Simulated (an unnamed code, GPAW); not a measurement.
## CrTe2 (model structure): what the settings do to the optical spectrum

How far do the settings move the optical read-outs of CrTe2 (model structure)? The cell was made here by substitution or stacking, whether or not such a phase is known. The cell is first relaxed with the unnamed code.

Main program and level: GPAW 26.7.0; DFT, LDA, plane-wave PAW (GPAW data sets), scalar-relativistic, RPA, optical limit.

This is a report of a sequence of runs, with most program output left out.

## 1. The starting structure

The cell holds 3 atoms: 2 Te and 1 Cr. Cell: a = 3.830 Å, b = 3.830 Å, c = 29.995 Å, α = 90.0°, β = 90.0°, γ = 120.0°. All Se replaced by Te in a single layer of CrSe2. Vacuum lies along c. The height across the vacuum is the one that the program set for its solve, not the one typed.

## 2. Relaxation

Spectra hang on bond lengths, so the cell is first brought to its minimum.

This step: DFT, LDA, plane-wave PAW, default files, scalar-relativistic, relaxation (unnamed code).

Contents of input.yaml:

```yaml
crystal:
  lattice:
    - [3.8296735378, 0.0, 0.0]
    - [-1.9148367689, 3.3165945719, 0.0]
    - [0.0, 0.0, 18.85359552]
  atoms:
    - { symbol: Te, position: [0.0, 0.0, 0.5821473] }
    - { symbol: Te, position: [0.6666666667, 0.3333333333, 0.4178527] }
    - { symbol: Cr, position: [0.3333333333, 0.6666666667, 0.5], spin: 3.0 }
  periodic: [true, true, false]
magnetization:
  spin_polarized: true
kpoints:
  mp_grid: { grid: [7, 7, 1] }
scf:
  occupations: { method: fermi_dirac, width: 0.05 }
hamiltonian:
  xc: lda
output:
  forces: true
  stress: true
  write_density: true
  write_potential: true
  elf: true
  volumetric_format: npy
relax:
  f_tol: 0.02
  max_steps: 50
  cell: {}
```

Launch:

```console
$ dft run input.yaml --threads 1 --pin off --max-ram 4096MiB --backend cpu --events-out ev --progress --plain --runs-dir out
```

Run time: 62 s. Hardware: 1 thread of Arm Neoverse V2, shared host; peak memory 0.64 GiB.

With the open boundary the program solves in a cell lengthened to 30.0 Å along the normal; volumes below are of that cell.

Step by step:

```csv
step,energy less that of the first step (eV),largest force component (eV/Å),volume (Å³)
1,0.0000,0.3262,380.98
2,-0.1648,0.4194,349.25
3,-0.1716,0.3050,321.62
4,-0.2046,0.0313,335.82
5,-0.2047,0.0063,335.60
6*,-0.2025,0.0065,335.60
```

Relaxation steps marked * repeat the geometry before them on a plane-wave basis chosen anew for their cell, so energy and pressure can jump there.

Forces are held to the 12 operations that the run works with; a distortion that breaks them can't arise in this run.

| cell as run | before | after | change |
| --- | --- | --- | --- |
| a (Å) | 3.830 | 3.594 | -6.1 % |
| b (Å) | 3.830 | 3.594 | -6.1 % |

The atoms that moved most (Å, along periodic axes as changes of fractional coordinates times the final cell, across vacuum about the mean position):

| atom | dx | dy | dz | length |
| --- | --- | --- | --- | --- |
| Te2 | 0.000 | 0.000 | -0.068 | 0.068 |
| Te1 | 0.000 | 0.000 | 0.068 | 0.068 |

The relaxed structure:

```
Te Cr
1.0
     3.59437    0.00000    0.00000
    -1.79719    3.11282    0.00000
     0.00000    0.00000   29.99509
Te Cr
2 1
Direct
  0.00000 0.00000 0.36817
  0.66667 0.33333 0.26039
  0.33333 0.66667 0.31428
```

The relaxation ends with a largest force component of 0.0065 eV/Å.

## 3. Ground state

First the ground state: is it a metal or has it a gap?

This step: DFT, LDA, plane-wave PAW (GPAW data sets), scalar-relativistic, ground state (GPAW 26.7.0).

The cell differs from the one that the last finished run ended in (c 29.995 → 18.854 Å).

Contents of gs.py:

```python
from ase import Atoms
from ase.dft.bandgap import bandgap
from gpaw import GPAW, PW, FermiDirac

atoms = Atoms(['Te', 'Te', 'Cr'],
              cell=[[3.594373879423, 0.000000000000, 0.000000000000],
                    [-1.797186939712, 3.112819090280, 0.000000000000],
                    [0.000000000000, 0.000000000000, 18.853595520000]],
              scaled_positions=[[0.000000000000, 1.000000000000, 0.585739297800],
                                [0.666666666667, 0.333333333333, 0.414260702200],
                                [0.333333333333, 0.666666666667, 0.500000000000]],
              pbc=[True, True, False])
atoms.set_initial_magnetic_moments([0.0, 0.0, 3.0])
atoms.calc = GPAW(mode=PW(400), xc='LDA', kpts={'size': (7, 7, 1), 'gamma': True},
                  occupations=FermiDirac(0.05), maxiter=150, txt='gs.txt')
print('energy (eV)', atoms.get_potential_energy())
print('Fermi level (eV)', atoms.calc.get_fermi_level())
print('valence electrons', atoms.calc.get_number_of_electrons())
print('gap (eV)', bandgap(atoms.calc, output=None)[0])
print('direct gap (eV)', bandgap(atoms.calc, direct=True, output=None)[0])
print('moments', atoms.get_magnetic_moments().round(3).tolist())
atoms.calc.write('gs.gpw')
```

Launch:

```console
$ OMP_NUM_THREADS=1 python gs.py
```

Read-outs, printed or worked out from the files:

| Quantity | Value |
| --- | --- |
| energy | -18.28 eV |
| Fermi energy | -1.049 eV |
| electrons | 18 |
| site moments | -0.104, -0.104, 2.365 μB |

There are states at the Fermi level within the smearing, so the occupations stay smeared and the carriers get a Drude term.

## 4. Bands for the response

At the fixed density, many empty bands are solved on the mesh of the response, since the spectrum sums over them.

This step: DFT, LDA, plane-wave PAW (GPAW data sets), scalar-relativistic, bands at fixed density (GPAW 26.7.0).

Contents of nscf.py:

```python
from ase.dft.bandgap import bandgap
from gpaw import GPAW, FermiDirac

calc = GPAW('gs.gpw').fixed_density(kpts={'size': (30, 30, 1), 'gamma': True}, nbands=51, convergence={'bands': 45},
                                    occupations=FermiDirac(0.05), txt='nscf.txt')
print('gap (eV)', bandgap(calc, output=None)[0])
print('direct gap (eV)', bandgap(calc, direct=True, output=None)[0])
print('top band over the Fermi level (eV)', min(calc.get_eigenvalues(kpt=k)[44] for k in range(len(calc.get_ibz_k_points()))) - calc.get_fermi_level())
calc.write('full.gpw', mode='all')
```

Launch:

```console
$ OMP_NUM_THREADS=1 python nscf.py
```

## 5. Dielectric function, RPA

Transitions between filled and empty bands, summed over the zone, give the optical response, so mesh, band count and broadening shape it.

The induced potential is part of this response.

This step: DFT, LDA, plane-wave PAW (GPAW data sets), scalar-relativistic, RPA, optical limit (GPAW 26.7.0).

Contents of df.py:

```python
from gpaw.response.df import DielectricFunction

df = DielectricFunction('full.gpw', frequencies={'type': 'nonlinear', 'domega0': 0.03, 'omega2': 8},
                        ecut=80,
                        eta=0.2,
                        nbands=45,
                        truncation='2D',
                        rate=0.05,
                        txt='df.txt')
for direction in ['x', 'z']:
    df.get_polarizability(xc='RPA', direction=direction, filename=f'df_{direction}.csv')
```

Launch:

```console
$ OMP_NUM_THREADS=1 python df.py
```

Read-outs, printed or worked out from the files:

| Quantity | Value |
| --- | --- |
| strongest absorbance peak | 15.04 eV |
| peak absorbance | 14.01 % |

The absorbance of the free sheet, E ∥ x has structure finer than the step of the table below, so its rows give means over 0.5 eV, whole bins alone (the curve runs from 0.305 to 15.5 eV). Peaks (eV: height): 2.43: 11.7, 8.39: 11.9, 15.05: 14.0.

Table of absorbance of the free sheet, E ∥ x by photon energy; means over each step:

photon energy (eV), absorbance of the free sheet, E ∥ x (%) and a bar from the least value:
```
      1.0        6.7 
      1.5        6.7 
      2.0        8.0 ######
      2.5       11.4 ####################
      3.0       10.2 ###############
      3.5       10.1 ###############
      4.0        9.9 ##############
      4.5        9.5 ############
      5.0        8.7 ########
      5.5        6.8 #
      6.0        6.8 #
      6.5        8.4 #######
      7.0        9.7 #############
      7.5       10.3 ###############
      8.0       11.1 ###################
      8.5       11.7 #####################
      9.0       11.0 ##################
      9.5       10.5 ################
     10.0        9.7 #############
     10.5        8.4 #######
     11.0        7.6 ####
     11.5        7.1 ##
     12.0        7.2 ##
     12.5        7.6 ####
     13.0        8.1 ######
     13.5        8.9 ##########
     14.0       10.6 ################
     14.5       12.3 ########################
     15.0       13.8 ##############################
```

## 6. Tetrahedron sum

Another way to do the sum over the zone.

Changes to df.py since step 5:

```diff
@@ -7,5 +7,6 @@
                         truncation='2D',
+                        integrationmode='tetrahedron integration',
                         rate=0.05,
                         txt='df.txt')
-for direction in ['x', 'z']:
+for direction in ['x']:
     df.get_polarizability(xc='RPA', direction=direction, filename=f'df_{direction}.csv')
```

Launch:

```console
$ OMP_NUM_THREADS=1 python df.py
```

Read-outs, printed or worked out from the files:

- peak absorbance: 13.66 %

The tetrahedron sum gives smoother curves; where it departs from the point sum, at least one of the two isn't converged on this mesh.

The absorbance of the free sheet has structure finer than the step of the table below, so its rows give means over 0.5 eV, whole bins alone (the curve runs from 0.305 to 15.5 eV). Peaks (eV: height): base run 2.43: 11.7, 8.39: 11.9, 15.05: 14.0; tetrahedron sum 2.43: 11.7, 8.39: 11.9, 15.05: 13.7.

The runs together. The absorbance of the free sheet by photon energy; means over each step:

```csv
photon energy (eV),base run (%),tetrahedron sum (%)
1.0,6.70,6.71
1.5,6.66,6.97
2.0,8.05,8.10
2.5,11.4,11.4
3.0,10.2,10.3
3.5,10.1,10.2
4.0,9.89,9.97
4.5,9.49,9.53
5.0,8.66,8.72
5.5,6.79,6.84
6.0,6.83,6.86
6.5,8.39,8.34
7.0,9.73,9.56
7.5,10.3,10.2
8.0,11.1,11.1
8.5,11.7,11.8
9.0,11.0,11.2
9.5,10.5,10.5
10.0,9.69,9.60
10.5,8.39,8.30
11.0,7.61,7.65
11.5,7.14,7.17
12.0,7.16,7.24
12.5,7.65,7.65
13.0,8.05,8.08
13.5,8.91,8.92
14.0,10.6,10.6
14.5,12.3,12.2
15.0,13.8,13.5
```

## 7. Broadening, 0.3 eV

The broadening is typed; it stands in for lifetimes and for the finite mesh, and it sets peak heights.

Changes to df.py since step 6:

```diff
@@ -4,6 +4,5 @@
                         ecut=80,
-                        eta=0.2,
+                        eta=0.3,
                         nbands=45,
                         truncation='2D',
-                        integrationmode='tetrahedron integration',
                         rate=0.05,
```

Launch:

```console
$ OMP_NUM_THREADS=1 python df.py
```

Numbers from this step:

- strongest absorbance peak: 15.03 eV
- peak absorbance: 13.30 %

The absorbance of the free sheet has structure finer than the step of the table below, so its rows give means over 0.5 eV, whole bins alone (the curve runs from 0.305 to 15.5 eV). Peaks (eV: height): base run 2.43: 11.7, 8.39: 11.9, 15.05: 14.0; broadening, 0.3 eV 2.51: 10.8, 8.39: 11.5, 15.05: 13.3.

The runs together. The absorbance of the free sheet by photon energy; means over each step:

| photon energy (eV) | base run (%) | broadening, 0.3 eV (%) |
| --- | --- | --- |
| 1.0 | 6.70 | 5.90 |
| 1.5 | 6.66 | 6.57 |
| 2.0 | 8.05 | 7.98 |
| 2.5 | 11.4 | 10.6 |
| 3.0 | 10.2 | 10.1 |
| 3.5 | 10.1 | 9.97 |
| 4.0 | 9.89 | 9.75 |
| 4.5 | 9.49 | 9.40 |
| 5.0 | 8.66 | 8.60 |
| 5.5 | 6.79 | 7.15 |
| 6.0 | 6.83 | 7.14 |
| 6.5 | 8.39 | 8.39 |
| 7.0 | 9.73 | 9.58 |
| 7.5 | 10.3 | 10.2 |
| 8.0 | 11.1 | 10.9 |
| 8.5 | 11.7 | 11.4 |
| 9.0 | 11.0 | 10.9 |
| 9.5 | 10.5 | 10.4 |
| 10.0 | 9.69 | 9.62 |
| 10.5 | 8.39 | 8.50 |
| 11.0 | 7.61 | 7.76 |
| 11.5 | 7.14 | 7.32 |
| 12.0 | 7.16 | 7.34 |
| 12.5 | 7.65 | 7.72 |
| 13.0 | 8.05 | 8.16 |
| 13.5 | 8.91 | 9.01 |
| 14.0 | 10.6 | 10.5 |
| 14.5 | 12.3 | 12.0 |
| 15.0 | 13.8 | 13.1 |

## 8. Carrier damping, 0.01 eV

The carriers' scattering rate is a typed number in the Drude term.

Changes to df.py since step 7:

```diff
@@ -4,6 +4,6 @@
                         ecut=80,
-                        eta=0.3,
+                        eta=0.2,
                         nbands=45,
                         truncation='2D',
-                        rate=0.05,
+                        rate=0.01,
                         txt='df.txt')
```

Launch:

```console
$ OMP_NUM_THREADS=1 python df.py
```

Read-outs, printed or worked out from the files:

```
strongest absorbance peak : 15.04 eV
peak absorbance           : 14.01 %
```

The absorbance of the free sheet has structure finer than the step of the table below, so its rows give means over 0.5 eV, whole bins alone (the curve runs from 0.305 to 15.5 eV). Peaks (eV: height): base run 2.43: 11.7, 8.39: 11.9, 15.05: 14.0; carrier damping, 0.01 eV 2.43: 11.6, 8.39: 11.9, 15.05: 14.0.

The runs together. The absorbance of the free sheet by photon energy; means over each step:

```
photon energy (eV)  base run (%)  carrier damping, 0.01 eV (%)
               1.0          6.70                          6.43
               1.5          6.66                          6.54
               2.0          8.05                          7.99
               2.5          11.4                          11.3
               3.0          10.2                          10.2
               3.5          10.1                          10.1
               4.0          9.89                          9.87
               4.5          9.49                          9.48
               5.0          8.66                          8.65
               5.5          6.79                          6.78
               6.0          6.83                          6.83
               6.5          8.39                          8.38
               7.0          9.73                          9.72
               7.5          10.3                          10.3
               8.0          11.1                          11.1
               8.5          11.7                          11.7
               9.0          11.0                          11.0
               9.5          10.5                          10.5
              10.0          9.69                          9.69
              10.5          8.39                          8.39
              11.0          7.61                          7.61
              11.5          7.14                          7.13
              12.0          7.16                          7.16
              12.5          7.65                          7.64
              13.0          8.05                          8.05
              13.5          8.91                          8.91
              14.0          10.6                          10.6
              14.5          12.3                          12.3
              15.0          13.8                          13.8
```

## 9. Local-field cutoff, 100 eV

Local fields come from the short-wavelength part of the response; the cutoff sets how many plane waves describe it.

Contents of df.py:

```python
from gpaw.response.df import DielectricFunction

df = DielectricFunction('full.gpw', frequencies={'type': 'nonlinear', 'domega0': 0.03, 'omega2': 8},
                        ecut=100,
                        eta=0.2,
                        nbands=45,
                        truncation='2D',
                        rate=0.05,
                        txt='df.txt')
for direction in ['z']:
    df.get_polarizability(xc='RPA', direction=direction, filename=f'df_{direction}.csv')
```

Launch:

```console
$ OMP_NUM_THREADS=1 python df.py
```

The Im polarisability per area has structure finer than the step of the table below, so its rows give means over 0.5 eV, whole bins alone (the curve runs from 0.305 to 15.5 eV). Peaks (eV: height): base run 10.88: 1.23, 14.40: 1.90.

The runs together. Im polarisability per area against photon energy; means over each step:

| photon energy (eV) | base run (Å) | local-field cutoff, 100 eV (Å) |
| --- | --- | --- |
| 1.0 | 0.0135 | 0.0131 |
| 1.5 | 0.0234 | 0.0221 |
| 2.0 | 0.0294 | 0.0275 |
| 2.5 | 0.0369 | 0.0342 |
| 3.0 | 0.0358 | 0.0329 |
| 3.5 | 0.0335 | 0.0304 |
| 4.0 | 0.0395 | 0.0361 |
| 4.5 | 0.0463 | 0.0419 |
| 5.0 | 0.0605 | 0.0558 |
| 5.5 | 0.111 | 0.106 |
| 6.0 | 0.163 | 0.156 |
| 6.5 | 0.164 | 0.158 |
| 7.0 | 0.198 | 0.190 |
| 7.5 | 0.224 | 0.212 |
| 8.0 | 0.254 | 0.240 |
| 8.5 | 0.323 | 0.302 |
| 9.0 | 0.417 | 0.380 |
| 9.5 | 0.529 | 0.465 |
| 10.0 | 0.756 | 0.638 |
| 10.5 | 1.13 | 0.987 |
| 11.0 | 1.19 | 1.09 |
| 11.5 | 0.997 | 0.939 |
| 12.0 | 0.978 | 0.903 |
| 12.5 | 1.01 | 0.922 |
| 13.0 | 1.18 | 1.05 |
| 13.5 | 1.37 | 1.23 |
| 14.0 | 1.63 | 1.46 |
| 14.5 | 1.88 | 1.86 |
| 15.0 | 1.80 | 1.97 |

## 10. Results

```yaml
strongest_absorbance_peak: 15.0 eV
peak_absorbance: 14.0 %
```

What this shows: In the base run the highest peak of the absorbance, the carriers’ rise at the lowest energies apart, is 14.0 % of normally incident light, at 15.04 eV (E ∥ x, up to 16 eV). The carriers' damping of 0.05 eV is typed, not computed; it shapes the response at the lowest energies. Spin-orbit coupling is left out although heavy atoms are present. The magnetic state comes from one start and need not be the lowest. The sum runs over mesh points, so small or evenly spaced maxima can still be ripples of the mesh. The curves end at 16 eV, about where the summed bands run out. GPAW gives the polarisability directly, with the Coulomb interaction cut off across the sheet. In this version of GPAW the matrix elements of the optical limit are incomplete, which can lower ε − 1 by up to a tenth where first-row anions or d states rule, and shift it by more in d metals. GPAW's carrier term has the form −ωp²/(ω + i·rate)², which damps like twice the rate and fails at low energy, so the curves leave the lowest energies out.

[Machine, clock and banner lines and Python warnings are left out of the logs.]

[Logs are printed without paths, hosts, clocks, repeated set-up lines and the standing remarks that a program may print on its own settings, such as how far it seeks lower states.]

[Hosts, paths, dates, database ids (printed as entryN), source tags and the programs' standing remarks are cut or masked in the printed files.]
